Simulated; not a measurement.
# Charge state 0 of V_N in GaN (F-43m)

How does the lattice of GaN (F-43m) respond to V_N at charge 0, and which states lie at the filling edge? The model is a cell of 54 host atoms with 1 N taken out.

Calculated with an electronic-structure code; plane-wave PAW DFT, r2SCAN; relaxation and single points of a defect supercell.

**1. Starting point**

The cell holds 53 atoms: 27 Ga and 26 N. Cell: a = 9.542 Å, b = 9.542 Å, c = 9.542 Å, α = 60.0°, β = 60.0°, γ = 60.0°. It derives from GaN (space group F-43m). Nearest the centre at fractional (0.417, 0.417, 0.417): Ga28 at 1.95 Å, Ga32 at 1.95 Å, Ga44 at 1.95 Å, Ga27 at 1.95 Å, N45 at 3.18 Å, N33 at 3.18 Å, N29 at 3.18 Å, N16 at 3.18 Å.

As a file:

```xyz
53
Lattice="0.0000 6.7473 6.7473 6.7473 0.0000 6.7473 6.7473 6.7473 0.0000" Properties=species:S:1:pos:R:3 pbc="T T T"
Ga    0.0000    0.0000    0.0000
N     1.1245    1.1245    1.1245
Ga    2.2491    2.2491    0.0000
N     3.3736    3.3736    1.1245
Ga    4.4982    4.4982    0.0000
N     5.6227    5.6227    1.1245
Ga    2.2491    0.0000    2.2491
N     3.3736    1.1245    3.3736
Ga    4.4982    2.2491    2.2491
N     5.6227    3.3736    3.3736
Ga    6.7473    4.4982    2.2491
N     7.8718    5.6227    3.3736
Ga    4.4982    0.0000    4.4982
N     5.6227    1.1245    5.6227
Ga    6.7473    2.2491    4.4982
N     7.8718    3.3736    5.6227
Ga    8.9964    4.4982    4.4982
N    10.1209    5.6227    5.6227
Ga    0.0000    2.2491    2.2491
N     1.1245    3.3736    3.3736
Ga    2.2491    4.4982    2.2491
N     3.3736    5.6227    3.3736
Ga    4.4982    6.7473    2.2491
N     5.6227    7.8718    3.3736
Ga    2.2491    2.2491    4.4982
N     3.3736    3.3736    5.6227
Ga    4.4982    4.4982    4.4982
Ga    6.7473    6.7473    4.4982
N     7.8718    7.8718    5.6227
Ga    4.4982    2.2491    6.7473
N     5.6227    3.3736    7.8718
Ga    6.7473    4.4982    6.7473
N     7.8718    5.6227    7.8718
Ga    8.9964    6.7473    6.7473
N    10.1209    7.8718    7.8718
Ga    0.0000    4.4982    4.4982
N     1.1245    5.6227    5.6227
Ga    2.2491    6.7473    4.4982
N     3.3736    7.8718    5.6227
Ga    4.4982    8.9964    4.4982
N     5.6227   10.1209    5.6227
Ga    2.2491    4.4982    6.7473
N     3.3736    5.6227    7.8718
Ga    4.4982    6.7473    6.7473
N     5.6227    7.8718    7.8718
Ga    6.7473    8.9964    6.7473
N     7.8718   10.1209    7.8718
Ga    4.4982    4.4982    8.9964
N     5.6227    5.6227   10.1209
Ga    6.7473    6.7473    8.9964
N     7.8718    7.8718   10.1209
Ga    8.9964    8.9964    8.9964
N    10.1209   10.1209   10.1209
```

The host's dielectric constants go in as inputs: 6.00 for the electrons alone, 10.56 with the ions, computed on the host (DFPT, PBEsol, on the r2SCAN cell), and a cell off the functional's own equilibrium shifts the ionic part.

The cell's shortest repeat is 9.5 Å.

The total moment is held at 1 μB.

**2. Relaxing the atoms, r2SCAN**

Random displacements of about 0.05 Å break the site symmetry at the start, so that the relaxation can reach a distorted minimum if there is one. Forces are taken on a 2×2×2 shifted mesh. The electron count is odd, so at least one spin is unpaired; this run locks the moment at 1 μB.

Contents of q0_M1.relax/input.yaml:

```yaml
crystal:
  lattice:
    - [0.0, 6.74729083, 6.74729083]
    - [6.74729083, 0.0, 6.74729083]
    - [6.74729083, 6.74729083, 0.0]
  atoms:
    - { symbol: Ga, position: [0.0, 0.0, 0.0] }
    - { symbol: "N", position: [0.08333333, 0.08333333, 0.08333333] }
    - { symbol: Ga, position: [0.0, 0.0, 0.33333333] }
    - { symbol: "N", position: [0.08333333, 0.08333333, 0.41666667] }
    - { symbol: Ga, position: [0.0, 0.0, 0.66666667] }
    - { symbol: "N", position: [0.08333333, 0.08333333, 0.75] }
    - { symbol: Ga, position: [0.0, 0.33333333, 0.0] }
    - { symbol: "N", position: [0.08333333, 0.41666667, 0.08333333] }
    - { symbol: Ga, position: [0.0, 0.33333333, 0.33333333] }
    - { symbol: "N", position: [0.08333333, 0.41666667, 0.41666667] }
    - { symbol: Ga, position: [0.0, 0.33333333, 0.66666667] }
    - { symbol: "N", position: [0.08333333, 0.41666667, 0.75] }
    - { symbol: Ga, position: [0.0, 0.66666667, 0.0] }
    - { symbol: "N", position: [0.08333333, 0.75, 0.08333333] }
    - { symbol: Ga, position: [0.0, 0.66666667, 0.33333333] }
    - { symbol: "N", position: [0.08333333, 0.75, 0.41666667] }
    - { symbol: Ga, position: [0.0, 0.66666667, 0.66666667] }
    - { symbol: "N", position: [0.08333333, 0.75, 0.75] }
    - { symbol: Ga, position: [0.33333333, 0.0, 0.0] }
    - { symbol: "N", position: [0.41666667, 0.08333333, 0.08333333] }
    - { symbol: Ga, position: [0.33333333, 0.0, 0.33333333] }
    - { symbol: "N", position: [0.41666667, 0.08333333, 0.41666667] }
    - { symbol: Ga, position: [0.33333333, 0.0, 0.66666667] }
    - { symbol: "N", position: [0.41666667, 0.08333333, 0.75] }
    - { symbol: Ga, position: [0.33333333, 0.33333333, 0.0] }
    - { symbol: "N", position: [0.41666667, 0.41666667, 0.08333333] }
    - { symbol: Ga, position: [0.33333333, 0.33333333, 0.33333333] }
    - { symbol: Ga, position: [0.33333333, 0.33333333, 0.66666667] }
    - { symbol: "N", position: [0.41666667, 0.41666667, 0.75] }
    - { symbol: Ga, position: [0.33333333, 0.66666667, 0.0] }
    - { symbol: "N", position: [0.41666667, 0.75, 0.08333333] }
    - { symbol: Ga, position: [0.33333333, 0.66666667, 0.33333333] }
    - { symbol: "N", position: [0.41666667, 0.75, 0.41666667] }
    - { symbol: Ga, position: [0.33333333, 0.66666667, 0.66666667] }
    - { symbol: "N", position: [0.41666667, 0.75, 0.75] }
    - { symbol: Ga, position: [0.66666667, 0.0, 0.0] }
    - { symbol: "N", position: [0.75, 0.08333333, 0.08333333] }
    - { symbol: Ga, position: [0.66666667, 0.0, 0.33333333] }
    - { symbol: "N", position: [0.75, 0.08333333, 0.41666667] }
    - { symbol: Ga, position: [0.66666667, 0.0, 0.66666667] }
    - { symbol: "N", position: [0.75, 0.08333333, 0.75] }
    - { symbol: Ga, position: [0.66666667, 0.33333333, 0.0] }
    - { symbol: "N", position: [0.75, 0.41666667, 0.08333333] }
    - { symbol: Ga, position: [0.66666667, 0.33333333, 0.33333333] }
    - { symbol: "N", position: [0.75, 0.41666667, 0.41666667] }
    - { symbol: Ga, position: [0.66666667, 0.33333333, 0.66666667] }
    - { symbol: "N", position: [0.75, 0.41666667, 0.75] }
    - { symbol: Ga, position: [0.66666667, 0.66666667, 0.0] }
    - { symbol: "N", position: [0.75, 0.75, 0.08333333] }
    - { symbol: Ga, position: [0.66666667, 0.66666667, 0.33333333] }
    - { symbol: "N", position: [0.75, 0.75, 0.41666667] }
    - { symbol: Ga, position: [0.66666667, 0.66666667, 0.66666667] }
    - { symbol: "N", position: [0.75, 0.75, 0.75] }
  host:
    repeats: [3, 3, 3]
    atoms:
      - { symbol: Ga, position: [0.0, 0.0, 0.0] }
      - { symbol: "N", position: [0.25, 0.25, 0.25] }
basis:
  ecutwfc: 500
  xc_grid: 2
hamiltonian:
  xc: r2scan
  pseudopotentials: { kind: paw, paw: { folder: soft_1 } }
kpoints:
  mp_grid: { grid: [2, 2, 2], shift: [0.5, 0.5, 0.5] }
magnetization:
  spin_polarized: true
  initial_magnetization: 1
  spin_locking: { lock_magnetization: hard }
scf:
  occupations: { method: fixed }
  max_iter: 60
output:
  forces: true
  charged_corrections:
    epsilon: 6.0
    static_epsilon: 10.56
    defect_position: [0.416667, 0.416667, 0.416667]
relax:
  f_tol: 0.02
  max_steps: 80
  random_displacement: { amplitude: 0.05, seed: 998 }
checkpoint:
  write: "../q0_M1.relax.run"
  compress: false
  write_wavefunctions: true
  write_every: 100000
```

Run with:

```
$ dft run input.yaml --threads 4 --pin off --max-ram 15073MiB --backend cpu --events-out ev --progress --plain --runs-dir out
```

Numbers of over 12 decimals in the logs are rounded to 6 here.

The log of the run:

```text
[... repeated set-up lines and file paths are left out, and long positions are rounded to six places ...]
Warning: This run holds its total moment fixed (magnetization.spin_locking.lock_magnetization: hard) and mixes its density by anderson or broyden (scf.mixing.algorithm, typed or taken by auto). [...]
Engine: dft, x86_64-unknown-linux-gnu
Pseudopotentials: kind: paw
Pseudopotential: Ga, paw, valence charge 13, recommended cutoff 500 eV (meta_gga), soft_1/Ga.paw
Pseudopotential: N, paw, valence charge 5, recommended cutoff 500 eV (meta_gga), soft_1/N.paw
Functional definition: r2SCAN
  parameter k0 = 0.174
  parameter k1 = 0.065
  parameter a1 = 4.9479
  exchange = r2scan_x(k0 = k0, k1 = k1, a1 = a1)
  correlation = r2scan_c
Crystal: 53 atoms, lattice volume = 614.353 Å³
Basis set: ecut = 500 eV, 15593 PW (Γ), exchange–correlation on 144×144×144 points (8 copies of the dense FFT grid, shifted against one another)
Bands: 294, of which v1, the nominal top of the filled ones, is band 241 counted from 1 (240 counted from 0)
Symmetry: 1 space group operations
k-points: 4 of 8 (time reversal used)
Non-local potential: Ga, projectors of the file, l = 0: 2, l = 1: 2, l = 2: 3, l = 3: 1
Non-local potential: N, projectors of the file, l = 0: 2, l = 1: 2, l = 2: 1
PAW form: soft (Blöchl's): semilocal exchange-correlation on the pseudo side does not see the compensation charge
PAW frozen core: Ga, regenerated for the run's functional (the file was generated under x = pbe(κ = 0.804, μ = 0.219515), c = pbe(β = 0.066725))
PAW frozen core: N, regenerated for the run's functional (the file was generated under x = pbe(κ = 0.804, μ = 0.219515), c = pbe(β = 0.066725))
PAW one-centre angular grid: Ga, 590 points (default); XC on 160 Gauss nodes
PAW one-centre angular grid: N, 302 points (default); XC on 160 Gauss nodes
Initial density: superposition of atomic densities (chi_scale 0.1, normalization cell, long waves kept (reshape's long-wave potential 0.22 eV rms))
Starting moments: Σ|m| = 1 μB on 53 of 53 sites
Initial wavefunctions: pseudopotential atomic-orbital guess
Functional: x = r2scan, c = r2scan; τ floored in thin density (d = 2e-4 eV/Å³)
SCF iter   1: F=—  HF=-112383.734818 eV  |F-HF|=—  |Δ(HF+E_count)|=         —  Δρ=5.76e-2 (↑5.49e-2 ↓5.76e-2)  dr2=6.27e1  dr2_τ=1.83e0  dr2_m=3.83e-2  M=1.000 μB ∫|m|=1.027 μB  β_m=1.20  ethr=3.10e-3  ⟨swp⟩=4.0  Hψ=6234  notcnv=0  defer=386
preconditioner: auto → Resta (q_TF=auto, 2.619 Å⁻¹)  ε∞=4.4  [insulator: Δε(μ)=0.327 eV  Ē_g=17.744 eV  n_scr=168 (ndim 8)  ℏωp=32.9 eV  f_vac=0.000  ε∞_Penn≈4.4]
spin=Collinear: Resta preconditioning applied to the charge; magnetization (m = ρ↑ − ρ↓) channel mixes plain (no charge-response kernel on spin).
SCF iter   2: F=—  HF=-112373.678672 eV  |F-HF|=—  |Δ(HF+E_count)|=    1.01e1  Δρ=3.60e-2 (↑3.60e-2 ↓3.55e-2)  dr2=2.23e1  dr2_τ=9.27e-2  dr2_m=1.65e-3  M=1.000 μB ∫|m|=1.098 μB  β_m=1.20  ethr=3.10e-3  ⟨swp⟩=2.0  Hψ=4292  notcnv=0  defer=400  κ⁻¹=1.0e0(r=1)
SCF iter   3: F=—  HF=-112371.986587 eV  |F-HF|=—  |Δ(HF+E_count)|=    1.69e0  Δρ=1.70e-2 (↑1.64e-2 ↓1.70e-2)  dr2=3.84e0  dr2_τ=2.10e-2  dr2_m=1.44e-3  M=1.000 μB ∫|m|=1.139 μB  β_m=1.20  ethr=3.10e-3  ⟨swp⟩=2.0  Hψ=3897  notcnv=0  defer=406  κ⁻¹=7.7e-2(r=2)
SCF iter   4: F=—  HF=-112371.952863 eV  |F-HF|=—  |Δ(HF+E_count)|=   3.37e-2  Δρ=9.09e-3 (↑9.09e-3 ↓8.90e-3)  dr2=1.17e0  dr2_τ=1.05e-2  dr2_m=3.82e-4  M=1.000 μB ∫|m|=1.123 μB  β_m=1.20  ethr=7.97e-4  ⟨swp⟩=2.0  Hψ=2592  notcnv=0  defer=412  κ⁻¹=1.1e-2(r=3)
SCF iter   5: F=—  HF=-112371.886345 eV  |F-HF|=—  |Δ(HF+E_count)|=   6.65e-2  Δρ=2.42e-3 (↑2.42e-3 ↓2.02e-3)  dr2=6.02e-2  dr2_τ=3.98e-4  dr2_m=5.43e-4  M=1.000 μB ∫|m|=1.107 μB  β_m=1.20  ethr=2.42e-4  ⟨swp⟩=2.5  Hψ=3117  notcnv=0  defer=411  κ⁻¹=2.9e-4(r=4)
SCF iter   6: F=—  HF=-112371.918063 eV  |F-HF|=—  |Δ(HF+E_count)|=   3.17e-2  Δρ=1.72e-3 (↑1.43e-3 ↓1.72e-3)  dr2=2.87e-2  dr2_τ=1.49e-4  dr2_m=2.30e-4  M=1.000 μB ∫|m|=1.114 μB  β_m=1.20  ethr=1.25e-5  ⟨swp⟩=2.0  Hψ=2614  notcnv=0  defer=412  κ⁻¹=2.9e-4(r=5)
SCF iter   7: F=—  HF=-112371.938265 eV  |F-HF|=—  |Δ(HF+E_count)|=   2.02e-2  Δρ=3.44e-4 (↑3.24e-4 ↓3.44e-4)  dr2=1.92e-3  dr2_τ=9.49e-6  dr2_m=4.20e-5  M=1.000 μB ∫|m|=1.116 μB  β_m=1.20  ethr=5.96e-6  ⟨swp⟩=2.5  Hψ=3910  notcnv=0  defer=412  κ⁻¹=1.6e-5(r=6)
SCF iter   8: F=—  HF=-112371.938691 eV  |F-HF|=—  |Δ(HF+E_count)|=   4.26e-4  Δρ=1.73e-4 (↑1.73e-4 ↓1.48e-4)  dr2=4.63e-4  dr2_τ=3.30e-6  dr2_m=7.71e-6  M=1.000 μB ∫|m|=1.111 μB  β_m=1.20  ethr=3.98e-7  ⟨swp⟩=2.0  Hψ=3944  notcnv=0  defer=412  κ⁻¹=6.9e-6(r=7)
SCF iter   9: F=—  HF=-112371.938968 eV  |F-HF|=—  |Δ(HF+E_count)|=   2.77e-4  Δρ=7.49e-5 (↑6.71e-5 ↓7.49e-5)  dr2=8.78e-5  dr2_τ=6.35e-7  dr2_m=1.20e-6  M=1.000 μB ∫|m|=1.111 μB  β_m=1.20  ethr=9.63e-8  ⟨swp⟩=2.0  Hψ=3898  notcnv=0  defer=412  κ⁻¹=2.1e-6(r=8)
SCF iter  10: F=—  HF=-112371.939092 eV  |F-HF|=—  |Δ(HF+E_count)|=   1.24e-4  Δρ=4.03e-5 (↑4.03e-5 ↓3.90e-5)  dr2=1.78e-5  dr2_τ=1.60e-7  dr2_m=4.67e-7  M=1.000 μB ∫|m|=1.111 μB  β_m=1.20  ethr=1.82e-8  ⟨swp⟩=2.0  Hψ=3870  notcnv=0  defer=412  κ⁻¹=1.4e-6(r=8)
[...]
relax step  10: F+E_penalty+E_count = -112373.12418802 eV  Δ(F+E_penalty+E_count) = -1.310e-2 eV  max|allowed force component| = 8.095e-2 eV/Å  Δτ_max = 0.0241 Å  (9 SCF iters, dr2 threshold 5.16e-6 eV, accepted)
relax step  11: F+E_penalty+E_count = -112373.13615237 eV  Δ(F+E_penalty+E_count) = -1.196e-2 eV  max|allowed force component| = 1.286e-1 eV/Å  Δτ_max = 0.0310 Å  (8 SCF iters, dr2 threshold 6.55e-6 eV, accepted)
relax step  12: F+E_penalty+E_count = -112373.13966511 eV  Δ(F+E_penalty+E_count) = -3.513e-3 eV  max|allowed force component| = 5.389e-2 eV/Å  Δτ_max = 0.0328 Å  (8 SCF iters, dr2 threshold 1.65e-5 eV, accepted)
relax step  13: F+E_penalty+E_count = -112373.14170779 eV  Δ(F+E_penalty+E_count) = -2.043e-3 eV  max|allowed force component| = 9.363e-3 eV/Å  Δτ_max = 0.0109 Å  (8 SCF iters, dr2 threshold 5.10e-7 eV, accepted)
[...]
relax step  14: F+E_penalty+E_count = -112373.14170785 eV  Δ(F+E_penalty+E_count) = -6.410e-8 eV  max|allowed force component| = 9.354e-3 eV/Å  Δτ_max = 0.0000 Å  (3 SCF iters, accepted)
NSCF: frozen V_eff on 4 k-points
the band table was solved once a step of the walk had ended and its energy, with any forces and stress, was formed, with the checks that follow a solve (9108 applications of the Hamiltonian). They found nothing against the state; [...]
iter 1 solved again at ethr=3.16e-12 eV; its pass at ethr=3.10e-3 eV (dr2=1.52e-8 eV) is discarded
SCF iter   1: F=—  HF=-112373.141708 eV  |F-HF|=—  |Δ(HF+E_count)|=         —  Δρ=1.15e-6 (↑1.15e-6 ↓1.02e-6)  dr2=1.52e-8  dr2_τ=4.76e-11  dr2_m=1.01e-10  M=1.000 μB ∫|m|=1.134 μB  β_m=1.20  ethr=3.16e-12  ⟨swp⟩=2.0  Hψ=8467  notcnv=0
SCF iter   2: F=-112373.141708 eV  HF=-112373.141708 eV  |F-HF|=1.53e-9  |Δ(HF+E_count)|=   2.40e-9  Δρ=8.17e-7 (↑7.97e-7 ↓8.17e-7)  dr2=8.90e-9  dr2_τ=2.60e-11  dr2_m=1.09e-11  M=1.000 μB ∫|m|=1.134 μB  ethr=3.16e-12  ⟨swp⟩=2.0  Hψ=4308  notcnv=0
SCF 15 converged in 2 iterations: F = -112373.141708 eV  dr2 = 8.90e-9
NSCF: frozen V_eff on 4 k-points
the band table was solved once a step of the walk had ended and its energy, with any forces and stress, was formed, with the checks that follow a solve (7047 applications of the Hamiltonian). They found nothing against the state; [...]
SCF converged after 2 iterations
Stability not checked: this state was not tested for a lower state beside it, because the mixer in use, unlike msr1, does not test its closes by its own steps (another_mixer; see scf.mixing.algorithm and scf.lower_state_search)
Magnetization: 1.0000 μB (241.0000 up, 240.0000 down)
Absolute magnetization: 1.1235 μB (∫|ρ↑−ρ↓|, with the PAW one-centre terms)
Spin contamination: 0.0077 ħ² per cell (⟨S²⟩ above its minimum at these occupations)
Per-site moments (μB) at R_I (Å): [(0.000184938, 0.802742), (0.00211871, 0.801825), (0.000751191, 0.801825), [... 50 left out ...]
Free energy (F): -112373.141708 eV
Harris-Foulkes:  -112373.141708 eV  (|F-HF|=1.53e-9)
Internal energy: -112373.141708 eV  (E = F + TS)
E sigma→0 (E₀):  -112373.141708 eV
Fermi energy:    11.695010 (↑ 11.695010, ↓ 9.169882) eV
--- Per-component energies (eV) ---
  E_band       = -482.756750
  E_kinetic    = 6357.996412
  E_local      = -38245.122086  (includes V_loc(G=0)·N_el)
  E_nonlocal   = -1472.585856
  E_hartree    = 24269.205298
  E_xc         = -3067.115661
  E_vxc        = -3694.933586  (∫ρ·V_xc dr)
  E_paw        = -57678.208834  (= ΣΔE_a)
  E_vpaw       = -12168.182559  (= ΣTr[D̂ρ^β])
  E_aug_tail   = 0.000498  (compensation charges beyond the density's cutoff)
  E_vtau       = 201.659584  (kinetic-family band-sum trace: ∫τ·v_τ [+ j·A + Jᵃ·Aᵃ] dr)
  E_ewald      = -42518.910031
  E_core_change = -18.401449  (= ΣΔE_core)
  E_smearing   = -0.000000  (= −TS)
  E_closure    = 0.000000  (closes the sum)
  Σ components = -112373.141708   (vs F -112373.141708, Δ=0.00e0)
--- Forces (eV/Å), atoms counted from 1 ---
  atom   1  Ga    -0.00062083    -0.00043254    -0.00286342
  atom   2  N      0.00085158     0.00224487     0.00000363
  [... 9 atoms left out ...]
  atom  12  N      0.00182453     0.00388363     0.00543928
  [... 3 atoms left out ...]
  atom  16  N      0.00146011    -0.00439033    -0.00462208
  [... 10 atoms left out ...]
  atom  27  Ga     0.00387010     0.00874304    -0.00851587
  atom  28  Ga    -0.00087072    -0.00665643    -0.00720630
  atom  29  N     -0.00196029     0.00084492     0.00483686
  [... 2 atoms left out ...]
  atom  32  Ga    -0.00073246     0.00771991     0.00676492
  atom  33  N      0.00248711    -0.00400491    -0.00255027
  [... 5 atoms left out ...]
  atom  39  N     -0.00341360     0.00428891    -0.00568137
  [... 4 atoms left out ...]
  atom  44  Ga     0.00298349    -0.00667931     0.00636401
  atom  45  N     -0.00567683     0.00542808    -0.00322390
  [... 8 atoms left out ...]
  max |Σ_I F_I| component: 2.87e-3 eV/Å
--- Band table (eV; the first three rows and the last of 8) ---
  k-point 0 ↑: bands = ["-7.3521", "-6.8955", "-6.7253", "-6.6943", [... 286 left out ...] "18.6299", "18.8161", "19.1886", "19.2836"]
  k-point 1 ↑: bands = ["-7.1757", "-7.0134", "-6.8595", "-6.7960", [... 286 left out ...] "18.3118", "18.7657", "18.9129", "18.9511"]
  [... further k-points left out ...]
--- Relaxed structure (14 steps of the walk, 13 accepted, 0 SCFs on fresh bases) ---
  F+E_penalty+E_count = -112373.14170785 eV   max|allowed force component| = 9.354e-3 eV/Å
  atoms:
    - { symbol: Ga, position: [1.2741088512182588e-5, 0.000389, -0.000985] }
    - { symbol: N, position: [0.083511, 0.083903, 0.082170] }
    [... 9 atoms left out ...]
    - { symbol: N, position: [0.080077, 0.417921, 0.749650] }
    [... 3 atoms left out ...]
    - { symbol: N, position: [0.092403, 0.747024, 0.412803] }
    [... 10 atoms left out ...]
    - { symbol: Ga, position: [0.329630, 0.330027, 0.347330] }
    - { symbol: Ga, position: [0.329880, 0.330113, 0.657542] }
    - { symbol: N, position: [0.414351, 0.414702, 0.745053] }
    [... 2 atoms left out ...]
    - { symbol: Ga, position: [0.348920, 0.659676, 0.328212] }
    - { symbol: N, position: [0.418900, 0.751536, 0.416138] }
    [... 5 atoms left out ...]
    - { symbol: N, position: [0.746650, 0.092763, 0.412822] }
    [... 4 atoms left out ...]
    - { symbol: Ga, position: [0.659271, 0.349267, 0.328320] }
    - { symbol: N, position: [0.751152, 0.419281, 0.416156] }
    [... 8 atoms left out ...]
```

Run time: 20 min. Hardware: 4 threads of Intel Xeon 6975P-C (Granite Rapids), shared host; peak memory 6 GiB.

The steps of the relaxation:

| step | energy less that of the first step (eV) | largest force component (eV/Å) |
| --- | --- | --- |
| 1 | 0.0000 | 1.6945 |
| 2 | -0.8120 | 0.9576 |
| 3 | -1.1647 | 0.0649 |
| 4 | -1.1623 | 0.0973 |
| 5 | -1.1651 | 0.0651 |
| 6 | -1.1671 | 0.0148 |
| 7 | -1.1674 | 0.0195 |
| 8 | -1.1679 | 0.0278 |
| 9 | -1.1719 | 0.0718 |
| 10 | -1.1850 | 0.0810 |
| 11 | -1.1970 | 0.1286 |
| 12 | -1.2005 | 0.0539 |
| 13 | -1.2026 | 0.0094 |
| 14 | -1.2026 | 0.0094 |

Relaxation step 4 was tried and not accepted.

The atoms that moved most (Å, from the sites as typed, ahead of the random displacement, the mean shift of all atoms taken out):

| atom | dx | dy | dz | length |
| --- | --- | --- | --- | --- |
| Ga28 | -0.079 | -0.078 | -0.051 | 0.122 |
| Ga44 | 0.078 | -0.077 | 0.052 | 0.121 |
| Ga32 | -0.077 | 0.077 | 0.052 | 0.121 |
| Ga27 | 0.076 | 0.076 | -0.053 | 0.120 |
| N26 | 0.042 | 0.042 | -0.035 | 0.069 |
| N29 | -0.042 | -0.042 | -0.035 | 0.069 |
| N39 | 0.042 | -0.042 | 0.035 | 0.069 |
| N16 | -0.042 | 0.042 | 0.035 | 0.069 |

The largest force component ends at 0.0094 eV/Å, within the tolerance of 0.02 eV/Å. The energy fell by 1.20 eV, counted from the randomly displaced start.

The atoms nearest to the centre after the run:

| atom | distance (Å) |
| --- | --- |
| Ga28 | 1.880 |
| Ga44 | 1.893 |
| Ga27 | 1.896 |
| Ga32 | 1.896 |
| N29 | 3.113 |
| N39 | 3.120 |
| N16 | 3.124 |
| N26 | 3.129 |

[end of part 1 of 2]

[Logs are printed without paths, hosts, clocks, repeated set-up lines and the standing remarks that a program may print on its own settings, such as how far it seeks lower states.]

[Hosts, paths, dates, database ids (printed as entryN), source tags and the programs' standing remarks are cut or masked in the printed files.]

[A defect's name tells the site on which it was built; relaxed atoms can leave that site.]

[For some hosts the program warned that the k-mesh of the response run may be too coarse for force constants and the static dielectric constant; such warnings are not shown here.]
